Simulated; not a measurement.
**Second-order optical response of MoS2**

How strongly does MoS2 double the frequency of light?

Program: an electronic-structure code. Level of theory: DFT, PBE, plane-wave PAW, default files, scalar-relativistic, independent-particle optical response without local fields. Results are calculated unless marked as measured.

### Step 1. The starting structure

The cell holds 3 atoms: 1 Mo and 2 S. Its edges and angles: a = 3.169 Å, b = 3.169 Å, c = 30.061 Å, α = 90.0°, β = 90.0°, γ = 120.0°. It derives from MoS2. One layer cut from layered MoS2. Vacuum lies along c. The height across the vacuum is the one that the program set for its solve, not the one typed.

### Step 2. Relaxation

The structure was built or cut out here, so it is relaxed before any spectrum is computed.

This step: DFT, PBE, plane-wave PAW, default files, scalar-relativistic, relaxation.

input.yaml

```yaml
crystal:
  lattice:
    - [3.169, 0.0, 0.0]
    - [-1.5845, 2.7444345, 0.0]
    - [0.0, 0.0, 19.130296]
  atoms:
    - { symbol: Mo, position: [0.0, 0.0, 0.5] }
    - { symbol: S, position: [0.66666667, 0.33333333, 0.41818485] }
    - { symbol: S, position: [0.66666667, 0.33333333, 0.58181515] }
  periodic: [true, true, false]
kpoints:
  mp_grid: { grid: [8, 8, 1] }
scf:
  occupations: { method: fermi_dirac, width: 0.05 }
hamiltonian:
  xc: pbe
  pseudopotentials: { kind: paw }
output:
  forces: true
  stress: true
relax:
  f_tol: 0.02
  max_steps: 50
  cell: {}
```

On the command line:

```console
> dft run input.yaml --threads 4 --pin off --max-ram 8192MiB --backend cpu --events-out ev --progress --plain --runs-dir out
```

Numbers of over 12 decimals in the logs are rounded to 6 here.

The log of the run:

```text
[...]
F+E_penalty+E_count = -6762.81580359 eV   max|allowed force component| = 1.869e-4 eV/Å   (the final SCF, on the basis selected at the relaxed cell)
  cell:  # Å, volume = 264.0346 Å³
    - [3.184684, 0, 0.0]
    - [-1.592342, 2.758017, 0.0]
    - [0.0, 0.0, 30.060592]
  atoms:
    - { symbol: Mo, position: [-2.467162295326583e-17, -4.934324549294136e-17, 0.318196] }
    - { symbol: S, position: [0.666667, 0.333333, 0.266210] }
    - { symbol: S, position: [0.666667, 0.333333, 0.370181] }
[key lines of the parts left out:]
SCF converged after 6 iterations
Free energy (F): -6762.815804 eV
Fermi energy:    -5.056693 eV
P = ½ c Tr σ = -0.0013 N/m
```

Elapsed: 3.3 s, on 4 threads of AMD EPYC 9R45, shared host; peak memory 0.55 GiB; 9.6 s of CPU time.

With the open boundary the program solves in a cell lengthened to 30.1 Å along the normal; volumes below are of that cell.

Relaxation path:

| step | energy less that of the first step (eV) | largest force component (eV/Å) | volume (Å³) |
| --- | --- | --- | --- |
| 1 | 0.0000 | 0.0521 | 261.44 |
| 2 | -0.0020 | 0.0493 | 264.80 |
| 3 | -0.0023 | 0.0263 | 264.04 |
| 4 | -0.0023 | 0.0002 | 264.03 |
| 5* | -0.0023 | 0.0002 | 264.03 |

Relaxation steps marked * repeat the geometry before them on a plane-wave basis chosen anew for their cell, so energy and pressure can jump there.

Forces are held to the 12 operations that the run works with; a distortion that breaks them can't arise in this run.

| cell as run | before | after | change |
| --- | --- | --- | --- |
| a (Å) | 3.169 | 3.185 | +0.5 % |
| b (Å) | 3.169 | 3.185 | +0.5 % |

The relaxed structure:

```
Mo S
1.0
     3.18468    0.00000    0.00000
    -1.59234    2.75802    0.00000
     0.00000    0.00000   30.06059
Mo S
1 2
Direct
  0.00000 0.00000 0.31820
  0.66667 0.33333 0.26621
  0.66667 0.33333 0.37018
```

The relaxation ends with a largest force component of 1.9e-4 eV/Å.

### Step 3. Ground state and bands

The self-consistent density comes first; it also tells whether there is a gap, which decides the occupations and the need for a Drude term.

This step: DFT, PBE, plane-wave PAW, default files, scalar-relativistic, ground state.

input.yaml

```yaml
crystal:
  lattice:
    - [3.1846837875, 0.0, 0.0]
    - [-1.5923418937, 2.758017063, 0.0]
    - [0.0, 0.0, 18.13]
  atoms:
    - { symbol: Mo, position: [0.0, 0.0, 0.5] }
    - { symbol: S, position: [0.6666666667, 0.3333333333, 0.4138053081] }
    - { symbol: S, position: [0.6666666667, 0.3333333333, 0.5861946919] }
kpoints:
  mp_grid: { grid: [8, 8, 1] }
  band_path:
    path:
      - [0.0, 0.0, 0.0]
      - [0.5, 0.0, 0.0]
      - [0.33333333, 0.33333333, 0.0]
      - [0.0, 0.0, 0.0]
    npoints: 20
scf:
  occupations: { method: fermi_dirac, width: 0.05 }
  n_extra_bands: 7
hamiltonian:
  xc: pbe
  pseudopotentials: { kind: paw }
output:
  forces: true
  stress: true
  populations: true
  write_bands: true
  write_density: true
  write_potential: true
  elf: true
  volumetric_format: npy
```

The log of the run:

```text
[...]
Crystal: 3 atoms, lattice volume = 159.243 Å³
Basis set: ecut = 420 eV, 3121 PW (Γ), exchange–correlation on 48×48×250 points (8 copies of the dense FFT grid, shifted against one another)
Bands: 20, of which v1, the nominal top of the filled ones, is band 13 counted from 1 (12 counted from 0)
[...]
k-points: 10 of 64 (time reversal used)
[...]
SCF 1 converged in 9 iterations: F = -6762.815804 eV  dr2 = 1.89e-11
[...]
SCF converged after 9 iterations
[...]
Free energy (F): -6762.815804 eV
[...]
Fermi energy:    0.386936 eV
[...]
```

Elapsed: 1.2 s, on 4 threads; peak memory 0.48 GiB; 4.1 s of CPU time.

Read-outs, printed or worked out from the files:

* free energy: -6762.8158 eV
* Fermi energy: 0.3869 eV
* gap by band count: 1.835 eV
* electrons: 26
* symmetry operations: 12
* gap on the path: 1.656 eV
* least direct gap on the path: 1.675 eV

There is a gap, 1.66 eV on the path.

### Step 4. Spectrum

With the density converged, the vertical transitions are summed over the zone.

This step: DFT, PBE, plane-wave PAW, default files, scalar-relativistic, independent-particle optical response without local fields.

input.yaml, the sections that differ from step 3:

```yaml
kpoints:
  mp_grid: { grid: [8, 8, 1] }
scf:
  occupations: { method: fixed }
output:
  optics:
    e_range: [0, 15]
    de: 0.05
    sigma: 0.2
    nscf_kmesh: { grid: [21, 21, 1] }
    bands: { spectra_wanted_up_to: 15 }
# crystal, hamiltonian: as in step 3
```

The log of the run:

```text
[...]
Crystal: 3 atoms, lattice volume = 159.243 Å³
Basis set: ecut = 420 eV, 3121 PW (Γ)
Bands: 17, of which v1, the nominal top of the filled ones, is band 13 counted from 1 (12 counted from 0)
Symmetry: 12 space group operations
[...]
k-points: 10 of 64 (time reversal used)
[...]
SCF iter   1: F=—  HF=-6762.808039 eV  |F-HF|=—  |Δ(HF+E_count)|=         —  Δρ=3.15e-3  dr2=4.88e-3  ethr=1.77e-3  ⟨swp⟩=6.1  Hψ=906  notcnv=0  defer=15
[...]
SCF iter   9: F=-6762.815968 eV  HF=-6762.815968 eV  |F-HF|=9.09e-12  |Δ(HF+E_count)|=   2.09e-9  Δρ=7.59e-8  dr2=5.49e-12  ethr=1.00e-12  ⟨swp⟩=5.5  Hψ=979  notcnv=0
SCF 1 converged in 9 iterations: F = -6762.815968 eV  dr2 = 5.49e-12
[...]
NSCF: frozen V_eff on 48 k-points
[...]
output.optics: what the bands over the 49 summed would add to eps1, eps2 and the energy-loss function is held between a lower and an upper bound (8 Lanczos steps). eps1, eps2 and their loss function (loss_summed_bands) are given on every row as the summed bands alone make them. Along an axis, on a row where the two bounds hold the loss function to about 1 % of the greater of itself and 0.5 % of |1/eps|, its cell (loss_completed) is given, with the completed eps1 and eps2 that it is formed of (a cell that is left empty reads nan in the table and null in the record). The two bounds hold it so along every axis on all 301 rows up to 15.000 eV. [rest of the remark cut]
SCF converged after 9 iterations
Free energy (F): -6762.815968 eV
[...]
Internal energy: -6762.815968 eV  (E = F + TS)
E sigma→0 (E₀):  -6762.815968 eV
Fermi energy:    -0.497237 eV
[...]
--- Band table (eV; the first three rows and the last of 10) ---
  k-point 0: bands = [... 9 lower, -2.2624, -2.0016, -2.0016, -0.4972, 2.2565, 2.2565, 2.5042, 2.5042]
  k-point 1: bands = [... 9 lower, -2.8707, -2.3395, -1.5669, -0.6354, 1.9944, 2.0538, 2.2646, 2.6256]
  k-point 2: bands = [... 9 lower, -2.9761, -2.2842, -1.8136, -1.2126, 1.6723, 1.8534, 2.3939, 3.2694]
  k-point 9: bands = [... 9 lower, -3.7092, -3.4745, -2.5122, -0.6452, 1.3377, 2.6605, 2.8580, 4.2156]
```

Wall time 9.4 s (4 threads); peak memory 0.92 GiB.

This step gave:

| Item | Value |
| --- | --- |
| static polarisability along x | 7.346 Å |
| onset (0.5 % absorbance, or the direct gap if higher) | 1.675 eV |
| strongest absorbance peak | 2.831 eV |
| peak absorbance | 25.59 % |
| least direct gap on the mesh | 1.675 eV |
| bands summed | 49 |
| spectra valid up to | 20.20 eV |
| program's estimate of the k-sum error in Im epsilon | 0.62 % |
| electrons in the f-sum | 19.78 |

The absorbance of the free sheet, E ∥ x or y has structure finer than the step of the table below, so its rows give means over 0.5 eV, whole bins alone (the curve runs from 0 to 15 eV). Peaks (eV: height): 2.85: 25.5, 4.35: 17.6, 10.75: 17.6.

Table of absorbance of the free sheet, E ∥ x or y by photon energy; means over each step:

| photon energy (eV) | absorbance of the free sheet, E ∥ x or y (%) |
| --- | --- |
| 1.0 | 4.7e-4 |
| 1.5 | 0.918 |
| 2.0 | 4.44 |
| 2.5 | 13.7 |
| 3.0 | 20.1 |
| 3.5 | 14.7 |
| 4.0 | 15.3 |
| 4.5 | 16.5 |
| 5.0 | 15.2 |
| 5.5 | 13.0 |
| 6.0 | 14.7 |
| 6.5 | 11.4 |
| 7.0 | 8.92 |
| 7.5 | 8.58 |
| 8.0 | 5.06 |
| 8.5 | 4.62 |
| 9.0 | 8.01 |
| 9.5 | 9.25 |
| 10.0 | 11.8 |
| 10.5 | 16.9 |
| 11.0 | 16.0 |
| 11.5 | 12.5 |
| 12.0 | 12.7 |
| 12.5 | 11.1 |
| 13.0 | 10.2 |
| 13.5 | 9.84 |
| 14.0 | 8.94 |
| 14.5 | 7.73 |

### Step 5. Second-order susceptibility

The static χ(2) follows from first-order wave functions by the 2n+1 theorem, local fields included.

This step: DFT, PBE, plane-wave PAW, default files, scalar-relativistic, static second-order response by perturbation theory.

input.yaml, the sections that differ from step 4:

```yaml
crystal:
  lattice:
    - [3.1846837875, 0.0, 0.0]
    - [-1.5923418937, 2.758017063, 0.0]
    - [0.0, 0.0, 18.13]
  atoms:
    - { symbol: Mo, position: [0.0, 0.0, 0.5] }
    - { symbol: S, position: [0.6666666667, 0.3333333333, 0.4138053081] }
    - { symbol: S, position: [0.6666666667, 0.3333333333, 0.5861946919] }
  periodic: [true, true, false]
dielectric:
  raman: true
# kpoints, scf, hamiltonian: as in step 4
# output: removed
```

The log of the run:

```text
[...]
Crystal: 3 atoms, lattice volume = 263.949 Å³
Basis set: ecut = 420 eV, 5237 PW (Γ), exchange–correlation on 48×48×432 points (8 copies of the dense FFT grid, shifted against one another)
Bands: 17, of which v1, the nominal top of the filled ones, is band 13 counted from 1 (12 counted from 0)
[...]
k-points: 21 of 64 (irreducible under 2 space group operations, time reversal used)
[...]
SCF 1 converged in 10 iterations: F = -6762.815802 eV  dr2 = 2.57e-12
[...]
DFPT response loops at Γ: preconditioner auto → none (the input reference at scf.mixing.eps_inf says where Resta's filter doesn't serve); β = 0.50; Broyden in place of MSR1
[...]
Bands: 14, of which v1, the nominal top of the filled ones, is band 13 counted from 1 (12 counted from 0)
k-points: 171
[...]
SCF 1 converged in 6 iterations: F = -6762.809701 eV  dr2 = 1.84e-11
[...]
SCF converged after 10 iterations
Free energy (F): -6762.815802 eV
[...]
Fermi energy:    -5.940911 eV
[...]
ε∞ (high-frequency dielectric tensor):
[...]
α∞ (the layer's polarisability for a field applied outside it; Å, Gaussian; ε∞ is over the cell's 30.051 Å):
[...]
solved inside a basis spanned on kpoints, on 18×18×2 k-points transformed towards the longest dipole: ε∞ is read to err by 1.3e-2, Z* by 1.5e-2 e (field_mesh: kpoints solves on kpoints); Z* is corrected for what the basis lacks
[...]
```

It took 2.6 min on 4 threads; peak memory 2.5 GiB; 9.8 min of CPU time.

This step gave:

```
largest chi(2) component at low energy : 10.79 nm pm/V
```

Static second-order susceptibility; symmetry ties some of these components together, cell value times cell height. Chi2, by row:

| component | χ(2) (nm·pm/V) |
| --- | --- |
| xxy | 10.79 |
| yyy | -10.79 |

### Step 6. Summary of results

| Property | Result |
| --- | --- |
| gap on the path | 1.66 eV |
| least direct gap on the path | 1.68 eV |
| static polarisability along x | 7.35 Å |
| onset (0.5 % absorbance, or the direct gap if higher) | 1.68 eV |
| strongest absorbance peak | 2.83 eV |
| peak absorbance | 25.6 % |
| largest chi(2) component at low energy (second-order susceptibility) | 10.8 nm pm/V |

In words: The largest component at low energy is 10.8 nm pm/V. In the base spectrum excitons and phonon-assisted transitions are missing, and so are local fields; PBE gaps are as a rule too small, which pulls the onset down and the polarisability up. In the base run ε includes the program's bounded estimate of what the bands above those summed add. In the base run the cell is 18.1 Å high, and the in-plane polarisability is (ε − 1) times that height over 4π; a run in another cell uses its own height.

[Logs are printed without paths, hosts, clocks, repeated set-up lines and the standing remarks that a program may print on its own settings, such as how far it seeks lower states.]

[Hosts, paths, dates, database ids (printed as entryN), source tags and the programs' standing remarks are cut or masked in the printed files.]
